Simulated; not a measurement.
# Preparing Al2O3 (R-3c) as a host crystal, part 4 of 4

Aim: the runs on the perfect crystal Al2O3 (R-3c) that a defect calculation needs first.

Plane-wave PAW DFT, PBE; relaxation of the host's cell and atoms (the session's first sound run).

So far. Step 2 (Host cell relaxation): Little changed from the start: no atom moved by 0.005 Å and no cell edge by 0.1 %.

## (6) Defect free supercell at the zone centre

Level of this step: plane-wave PAW DFT, PBE; single point of the defect-free host, a test of the k-point sampling.

The supercell is run at the zone centre, to see how far that sampling misses the dense mesh.

System of this step: Al2O3 (R-3c). The cell holds 80 atoms: 32 Al and 48 O. Its edges and angles: a = 10.363 Å, b = 10.363 Å, c = 10.363 Å, α = 55.3°, β = 55.3°, γ = 55.3°.

The input, pristine.sampling_gamma/input.yaml:

```yaml
crystal:
  lattice:
    - [4.8085600693, 2.7762234504, 8.7499145145]
    - [-4.8085600693, 2.7762234504, 8.7499145145]
    - [0.0, -5.5524469008, 8.7499145145]
  atoms:
    - { symbol: Al, position: [0.323937718, 0.323937718, 0.323937718] }
    - { symbol: Al, position: [0.426062282, 0.426062282, 0.426062282] }
    - { symbol: Al, position: [0.073937718, 0.073937718, 0.073937718] }
    - { symbol: Al, position: [0.176062282, 0.176062282, 0.176062282] }
    - { symbol: O, position: [0.2219178014, 0.0280821986, 0.375] }
    - { symbol: O, position: [0.4719178014, 0.125, 0.2780821986] }
    - { symbol: O, position: [0.0280821986, 0.375, 0.2219178014] }
    - { symbol: O, position: [0.375, 0.2219178014, 0.0280821986] }
    - { symbol: O, position: [0.125, 0.2780821986, 0.4719178014] }
    - { symbol: O, position: [0.2780821986, 0.4719178014, 0.125] }
    - { symbol: Al, position: [0.323937718, 0.323937718, 0.823937718] }
    - { symbol: Al, position: [0.426062282, 0.426062282, 0.926062282] }
    - { symbol: Al, position: [0.073937718, 0.073937718, 0.573937718] }
    - { symbol: Al, position: [0.176062282, 0.176062282, 0.676062282] }
    - { symbol: O, position: [0.2219178014, 0.0280821986, 0.875] }
    - { symbol: O, position: [0.4719178014, 0.125, 0.7780821985] }
    - { symbol: O, position: [0.0280821986, 0.375, 0.7219178015] }
    - { symbol: O, position: [0.375, 0.2219178014, 0.5280821986] }
    - { symbol: O, position: [0.125, 0.2780821986, 0.9719178014] }
    - { symbol: O, position: [0.2780821986, 0.4719178014, 0.625] }
    - { symbol: Al, position: [0.323937718, 0.823937718, 0.323937718] }
    - { symbol: Al, position: [0.426062282, 0.926062282, 0.426062282] }
    - { symbol: Al, position: [0.073937718, 0.573937718, 0.073937718] }
    - { symbol: Al, position: [0.176062282, 0.676062282, 0.176062282] }
    - { symbol: O, position: [0.2219178014, 0.5280821986, 0.375] }
    - { symbol: O, position: [0.4719178014, 0.625, 0.2780821986] }
    - { symbol: O, position: [0.0280821986, 0.875, 0.2219178014] }
    - { symbol: O, position: [0.375, 0.7219178015, 0.0280821986] }
    - { symbol: O, position: [0.125, 0.7780821985, 0.4719178014] }
    - { symbol: O, position: [0.2780821986, 0.9719178014, 0.125] }
    - { symbol: Al, position: [0.323937718, 0.823937718, 0.823937718] }
    - { symbol: Al, position: [0.426062282, 0.926062282, 0.926062282] }
    - { symbol: Al, position: [0.073937718, 0.573937718, 0.573937718] }
    - { symbol: Al, position: [0.176062282, 0.676062282, 0.676062282] }
    - { symbol: O, position: [0.2219178014, 0.5280821986, 0.875] }
    - { symbol: O, position: [0.4719178014, 0.625, 0.7780821985] }
    - { symbol: O, position: [0.0280821986, 0.875, 0.7219178015] }
    - { symbol: O, position: [0.375, 0.7219178015, 0.5280821986] }
    - { symbol: O, position: [0.125, 0.7780821985, 0.9719178014] }
    - { symbol: O, position: [0.2780821986, 0.9719178014, 0.625] }
    - { symbol: Al, position: [0.823937718, 0.323937718, 0.323937718] }
    - { symbol: Al, position: [0.926062282, 0.426062282, 0.426062282] }
    - { symbol: Al, position: [0.573937718, 0.073937718, 0.073937718] }
    - { symbol: Al, position: [0.676062282, 0.176062282, 0.176062282] }
    - { symbol: O, position: [0.7219178015, 0.0280821986, 0.375] }
    - { symbol: O, position: [0.9719178014, 0.125, 0.2780821986] }
    - { symbol: O, position: [0.5280821986, 0.375, 0.2219178014] }
    - { symbol: O, position: [0.875, 0.2219178014, 0.0280821986] }
    - { symbol: O, position: [0.625, 0.2780821986, 0.4719178014] }
    - { symbol: O, position: [0.7780821985, 0.4719178014, 0.125] }
    - { symbol: Al, position: [0.823937718, 0.323937718, 0.823937718] }
    - { symbol: Al, position: [0.926062282, 0.426062282, 0.926062282] }
    - { symbol: Al, position: [0.573937718, 0.073937718, 0.573937718] }
    - { symbol: Al, position: [0.676062282, 0.176062282, 0.676062282] }
    - { symbol: O, position: [0.7219178015, 0.0280821986, 0.875] }
    - { symbol: O, position: [0.9719178014, 0.125, 0.7780821985] }
    - { symbol: O, position: [0.5280821986, 0.375, 0.7219178015] }
    - { symbol: O, position: [0.875, 0.2219178014, 0.5280821986] }
    - { symbol: O, position: [0.625, 0.2780821986, 0.9719178014] }
    - { symbol: O, position: [0.7780821985, 0.4719178014, 0.625] }
    - { symbol: Al, position: [0.823937718, 0.823937718, 0.323937718] }
    - { symbol: Al, position: [0.926062282, 0.926062282, 0.426062282] }
    - { symbol: Al, position: [0.573937718, 0.573937718, 0.073937718] }
    - { symbol: Al, position: [0.676062282, 0.676062282, 0.176062282] }
    - { symbol: O, position: [0.7219178015, 0.5280821986, 0.375] }
    - { symbol: O, position: [0.9719178014, 0.625, 0.2780821986] }
    - { symbol: O, position: [0.5280821986, 0.875, 0.2219178014] }
    - { symbol: O, position: [0.875, 0.7219178015, 0.0280821986] }
    - { symbol: O, position: [0.625, 0.7780821985, 0.4719178014] }
    - { symbol: O, position: [0.7780821985, 0.9719178014, 0.125] }
    - { symbol: Al, position: [0.823937718, 0.823937718, 0.823937718] }
    - { symbol: Al, position: [0.926062282, 0.926062282, 0.926062282] }
    - { symbol: Al, position: [0.573937718, 0.573937718, 0.573937718] }
    - { symbol: Al, position: [0.676062282, 0.676062282, 0.676062282] }
    - { symbol: O, position: [0.7219178015, 0.5280821986, 0.875] }
    - { symbol: O, position: [0.9719178014, 0.625, 0.7780821985] }
    - { symbol: O, position: [0.5280821986, 0.875, 0.7219178015] }
    - { symbol: O, position: [0.875, 0.7219178015, 0.5280821986] }
    - { symbol: O, position: [0.625, 0.7780821985, 0.9719178014] }
    - { symbol: O, position: [0.7780821985, 0.9719178014, 0.625] }
basis:
  ecutwfc: 420
  xc_grid: 2
hamiltonian:
  xc: pbe
kpoints:
  mp_grid: { grid: [1, 1, 1] }
scf:
  occupations: { method: fermi_dirac, width: 0.01 }
  max_iter: 100
  lower_state_search: "off"
checkpoint:
  write: "../pristine.sampling_gamma.run"
  compress: false
  write_wavefunctions: false
  write_every: 100000
```

Command:

```
$ dft run input.yaml --threads 8 --pin off --max-ram 17899MiB --backend cpu --events-out ev --progress --plain --runs-dir out
```

Numbers of over 12 decimals in the logs are rounded to 6 here.

Log:

```text
[...]
Crystal: 80 atoms, lattice volume = 700.849 Å³
Basis set: ecut = 420 eV, 13757 PW (Γ), exchange–correlation on 144×144×144 points (8 copies of the dense FFT grid, shifted against one another)
Bands: 272, of which v1, the nominal top of the filled ones, is band 192 counted from 1 (191 counted from 0)
Symmetry: 96 space group operations
[...]
k-points: 1
[...]
SCF iter   1: F=—  HF=-44556.415830 eV  |F-HF|=—  |Δ(HF+E_count)|=         —  Δρ=1.63e-3  dr2=8.19e-3  ethr=1.77e-3  ⟨swp⟩=6.0  Hψ=1190  notcnv=0  defer=38
[...]
SCF iter   6: F=-44556.432253 eV  HF=-44556.432252 eV  |F-HF|=1.95e-8  |Δ(HF+E_count)|=   8.90e-7  Δρ=2.26e-6  dr2=2.18e-8  ethr=2.60e-11  ⟨swp⟩=3.0  Hψ=535  notcnv=0
SCF 1 converged in 6 iterations: F = -44556.432253 eV  dr2 = 2.18e-8
[...]
SCF converged after 6 iterations
Free energy (F): -44556.432253 eV
[...]
Internal energy: -44556.432253 eV  (E = F + TS)
E sigma→0 (E₀):  -44556.432253 eV
Fermi energy:    10.291082 eV
[...]
```

Wall time 1.9 s (8 threads of Arm Neoverse V2, shared host); peak memory 0.9 GiB.

## (7) Outcome

```json
{
  "primitive cell vectors, lengths": "5.181, 5.181, 5.181 Å",
  "supercell relaxed in its symmetry less the displaced and relaxed one": "0.000 eV",
  "energy an atom at the zone centre alone less that on the dense mesh": "0.005 eV"
}
```

In words: Step 4: The energy fell by 2.959 eV from the randomly displaced start; the atoms end within 0.005 Å of the sites as typed, once the mean shift is taken out. The displaced cell ends within 0.01 eV of the symmetric one relaxed in its symmetry, so no lower structure shows in this supercell. All at zero temperature.

[Logs are printed without paths, hosts, clocks, repeated set-up lines and the standing remarks that a program may print on its own settings, such as how far it seeks lower states.]

[Hosts, paths, dates, database ids (printed as entryN), source tags and the programs' standing remarks are cut or masked in the printed files.]

[Runs of the host that timed out are not shown.]

[For some hosts the program warned that the k-mesh of the response run may be too coarse for force constants and the static dielectric constant; such warnings are not always shown.]
